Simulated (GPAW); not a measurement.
# A GW run on MgO (P6_3mc) in GPAW, with inputs changed

What do changed inputs do to GW on MgO (P6_3mc)?

Method: LDA and many-body steps on it, plane waves, in GPAW 26.7.0.

## 1. The structure

The structure is hexagonal, space group P6_3mc (No. 186). The conventional cell has a = 3.308 Å, b = 3.308 Å, c = 4.983 Å, α = 90.00°, β = 90.00°, γ = 120.00°. Mg has 4 O at 1.97 to 1.99 Å nearest. Nearest to O lie 4 Mg at 1.97 to 1.99 Å. Farther neighbours and most contacts between anions are not listed.

Coordinates:

```xyz
4
Lattice="3.3078 0.0000 0.0000 -1.6539 2.8646 0.0000 0.0000 0.0000 4.9829" Properties=species:S:1:pos:R:3 pbc="T T T"
Mg    0.0000    1.9098    0.0108
Mg    1.6539    0.9549    2.5022
O     0.0000    1.9098    2.0053
O     1.6539    0.9549    4.4968
```

The cell and positions are those that the Materials Project relaxed with its own functionals (PBE, PBE+U or r2SCAN), kept fixed. This is not the form that MgO usually takes at ambient conditions.

## 2. Base

This step: GPAW 26.7.0; G0W0 on LDA, plane waves, PAW.

G0W0 replaces the xc potential by the self-energy, built once from these orbitals. Only a window of levels is corrected, while the sums run over the empty bands that the input names.

Input file run.py:

```python
import json
import numpy as np
from gpaw.mpi import world
from gpaw.response.g0w0 import G0W0

gw = G0W0('full.gpw',
    filename='gw',
    kpts=[0],
    bands=(14, 18),
    ecut=39,
    nbands=26,
    integrate_gamma='WS',
    ppa=True)
gw.calculate()
res = {mode: {k: v for k, v in r.items() if k != 'sigma_eskwn'}
       for mode, r in gw.all_results.items()}

if world.rank == 0:
    with open('result.json', 'w') as f:
        json.dump(res, f, default=lambda x: x.tolist())
```

Run with:

```bash
mpirun -n 4 gpaw python run.py
```

Numbers of over 12 decimals in the logs are rounded to 6 here.

Output:

```text
Using integrator: PointIntegrator
FrequencyGridDescriptor(from 0.000+0.000j to 0.000+27.211j eV, 2 points)
Nonperiodic BCs:  [False False False]
Using integrator: PointIntegrator
FrequencyGridDescriptor(from 0.000+0.000j to 0.000+27.211j eV, 2 points)
Nonperiodic BCs:  [False False False]
  ___  _ _ _
 |   || | | |
 | | || | | |
 |__ ||_____|
 |___|

BZ k-points: Symmetries present (total): 6

  [... matrices ...]
36 k-points: 3 x 3 x 4 Monkhorst-Pack grid + [0.000000,0.000000,1/8]
10 k-points in the irreducible part of the Brillouin zone
       k-points in crystal coordinates                weights
   0:     0.00000000    0.00000000    0.00000000          1/36
   1:     0.00000000    0.00000000    0.25000000          2/36
   2:     0.00000000    0.00000000    0.50000000          1/36
   3:     0.33333333    0.00000000   -0.25000000          6/36
   4:     0.33333333    0.00000000    0.00000000          6/36
   5:     0.33333333    0.00000000    0.25000000          6/36
   6:     0.33333333    0.00000000    0.50000000          6/36
   7:     0.33333333    0.33333333    0.00000000          2/36
   8:     0.33333333    0.33333333    0.25000000          4/36
   9:     0.33333333    0.33333333    0.50000000          2/36

Distributing spins, k-points and bands (1 x 1 x 4) over 4 processes
Number of blocks: 1

Quasi particle states:
k-points (IBZ indices): [0]
Band range: (14, 18)
  [... matrices ...]
Computational parameters:
Plane wave cut-off: 39 eV
Number of bands: 26
Coulomb cutoff: None
Broadening: 0.1 eV

fxc modes: GW
Kernel: RPA
Using Godby-Needs plasmon-pole approximation:
  Fitting energy: i*E0, E0 = 1.000 Hartree
Summing all q:

Calculating screened Coulomb potential
No Coulomb truncation
FrequencyGridDescriptor(from 0.000+0.000j to 0.000+27.211j eV, 2 points)
Removing empty qpoint cache files...

Calculating chi0 body with:
    Ground state adapter containing:
    Number of spins: 1
    Number of kpoints: 36
    Number of irreducible kpoints: 10
    Number of completely occupied states: 16
    Number of partially occupied states: 16
    Occupied states memory: 2.9296875 M / cpu

    Linear response parametrization:
    q_c: [0.0, 0.0, 0.0]
    Number of frequency points: 2
    Planewave cutoff: 39.0
    Number of bands: 26
    Number of planewaves: 23
    Broadening (eta): 1e-06
    comm.size: 4
    kncomm.size: 4
    blockcomm.size: 1

    Memory estimate of potentially large arrays:
        chi0_wGG: 0.016144 M / cpu
Integrating chi0 body.

Symmetries of q_c:
    Direct symmetries (Uq -> q): 6
    Indirect symmetries (TUq -> q): 6
In total 12 allowed symmetries.

  [... matrices ...]
10 groups of equivalent kpoints. 72.222222% reduction.

Integral kind: response function
Integrating chi0 head and wings.

Symmetries of q_c:
    Direct symmetries (Uq -> q): 6
    Indirect symmetries (TUq -> q): 6
In total 12 allowed symmetries.

  [... matrices ...]
10 groups of equivalent kpoints. 72.222222% reduction.

Integral kind: response function wings

Calculating chi0 body with:
    Ground state adapter containing:
    Number of spins: 1
    Number of kpoints: 36
    Number of irreducible kpoints: 10
    Number of completely occupied states: 16
    Number of partially occupied states: 16
    Occupied states memory: 2.9296875 M / cpu

[... the further q-points ...]

Results:
f:      Occupation numbers
eps:     KS-eigenvalues [eV]
vxc:     KS vxc [eV]
exx:     Exact exchange [eV]
sigma:   Self-energies [eV]
dsigma:  Self-energy derivatives
Z:       Renormalization factors
qp:      QP-energies [eV]

k-point 0 (0): (0.000, 0.000, 0.000)                GW
band       f     eps     vxc     exx   sigma  dsigma       Z      qp
                                                                   GW
  14   1.000   1.672 -20.167 -25.715   4.559  -0.276   0.784   0.898
  15   1.000   2.127 -20.566 -25.853   4.409  -0.270   0.787   1.436
  16   0.000   5.493 -12.106  -7.659  -2.457  -0.171   0.854   7.192
  17   0.000  10.456 -11.774  -6.174  -2.751  -0.174   0.851  12.881
```

The job ended after 7.1 s (4 MPI ranks of Arm Neoverse V1, shared host; peak memory 1 GiB).

This step gave:

```yaml
g0w0_gap_on_the_points_computed: 5.756 eV
least_direct_g0w0_gap_on_the_computed_points: 5.756 eV
z_at_the_valence_top: 0.7874
z_at_the_conduction_bottom: 0.8537
starting_gap_on_the_mesh: 3.366 eV
k_of_the_valence_top: 0, 0, 0
k_of_the_conduction_bottom: 0, 0, 0
```

The gap on the mesh goes from 3.37 eV to 5.76 eV, a correction of +2.39 eV.

## 3. More bands than the file holds

Edit run.py of step 2 so:

```diff
@@ -9,4 +9,4 @@
     bands=(14, 18),
-    ecut=39,
-    nbands=26,
+    ecut=52,
+    nbands=504,
     integrate_gamma='WS',
```

Run with:

```bash
mpirun -n 4 gpaw python run.py
```

Output:

```text
Using integrator: PointIntegrator
FrequencyGridDescriptor(from 0.000+0.000j to 0.000+27.211j eV, 2 points)
Nonperiodic BCs:  [False False False]
Using integrator: PointIntegrator
FrequencyGridDescriptor(from 0.000+0.000j to 0.000+27.211j eV, 2 points)
Nonperiodic BCs:  [False False False]
  ___  _ _ _
 |   || | | |
 | | || | | |
 |__ ||_____|
 |___|

BZ k-points: Symmetries present (total): 6

  [... matrices ...]
36 k-points: 3 x 3 x 4 Monkhorst-Pack grid + [0.000000,0.000000,1/8]
10 k-points in the irreducible part of the Brillouin zone
       k-points in crystal coordinates                weights
   0:     0.00000000    0.00000000    0.00000000          1/36
   1:     0.00000000    0.00000000    0.25000000          2/36
   2:     0.00000000    0.00000000    0.50000000          1/36
[...]
8:     0.33333333    0.33333333    0.25000000          4/36
   9:     0.33333333    0.33333333    0.50000000          2/36

Distributing spins, k-points and bands (1 x 1 x 4) over 4 processes
Number of blocks: 1

Quasi particle states:
k-points (IBZ indices): [0]
Band range: (14, 18)
  [... matrices ...]
Computational parameters:
Plane wave cut-off: 52 eV
Number of bands: 504
Coulomb cutoff: None
Broadening: 0.1 eV

fxc modes: GW
Kernel: RPA
Using Godby-Needs plasmon-pole approximation:
  Fitting energy: i*E0, E0 = 1.000 Hartree
Summing all q:

Calculating screened Coulomb potential
No Coulomb truncation
FrequencyGridDescriptor(from 0.000+0.000j to 0.000+27.211j eV, 2 points)
Removing empty qpoint cache files...

Calculating chi0 body with:
    Ground state adapter containing:
    Number of spins: 1
    Number of kpoints: 36
    Number of irreducible kpoints: 10
    Number of completely occupied states: 16
    Number of partially occupied states: 16
    Occupied states memory: 2.9296875 M / cpu

    Linear response parametrization:
    q_c: [0.0, 0.0, 0.0]
    Number of frequency points: 2
    Planewave cutoff: 52.0
    Number of bands: 504
    Number of planewaves: 35
    Broadening (eta): 1e-06
    comm.size: 4
    kncomm.size: 4
    blockcomm.size: 1

    Memory estimate of potentially large arrays:
        chi0_wGG: 0.037384 M / cpu
Integrating chi0 body.

Symmetries of q_c:
    Direct symmetries (Uq -> q): 6
    Indirect symmetries (TUq -> q): 6
In total 12 allowed symmetries.

  [... matrices ...]
10 groups of equivalent kpoints. 72.222222% reduction.

Integral kind: response function

--- the script ended with ---
AssertionError: Increase GS-nbands or decrease chi0-nbands!
```

Elapsed: 12 s, on 4 MPI ranks; peak memory 0.96 GiB.

The run stopped with an error after 12 s.

The program's words: AssertionError: Increase GS-nbands or decrease chi0-nbands!

The fault put into this input: more bands than the file holds.

## 4. Side by side

Times are wall times on 4 MPI ranks of Arm Neoverse V1, shared host, good to a factor of about two.

| run | mesh | bands | screening cutoff (eV) | DFT gap (eV) | gap on the mesh (eV) | direct (eV) | time |
| --- | --- | --- | --- | --- | --- | --- | --- |
| base | 3×3×4 | 26 | 39 | 3.366 | 5.756 | 5.756 | 7.1 s |

## 5. What came out

| Item | Value |
| --- | --- |
| base | 5.756 eV |
| known limits | not at the basis limit; coarse k mesh |

What this shows: Bands and cutoff are finite, so the gap is not at the basis limit. The miss can reach some tenths of an eV and take either sign; the mesh is an error of its own. These stock PAW sets were not made for GW. In the G0W0 run levels were corrected at 1 k point alone, so a gap called «on the mesh» is the least over those, and an edge elsewhere would be missed. The 3×3×4 mesh is coarse for this cell, which bears on the long-range parts of exchange and screening. Mesh or cutoff lie under what a gap needs, so these runs test behaviour and cost; their gaps are not to be quoted.

[Paths, hosts, dates, memory and timing lines, banners, echoed tables and standing remarks are left out of the program output.]

[Logs are printed without paths, hosts, clocks, repeated set-up lines and the standing remarks that a program may print on its own settings, such as how far it seeks lower states.]

[Runs of the session that timed out or met a known fault of the program may be left out.]

[Hosts, paths, dates, database ids (printed as entryN), source tags and the programs' standing remarks are cut or masked in the printed files.]
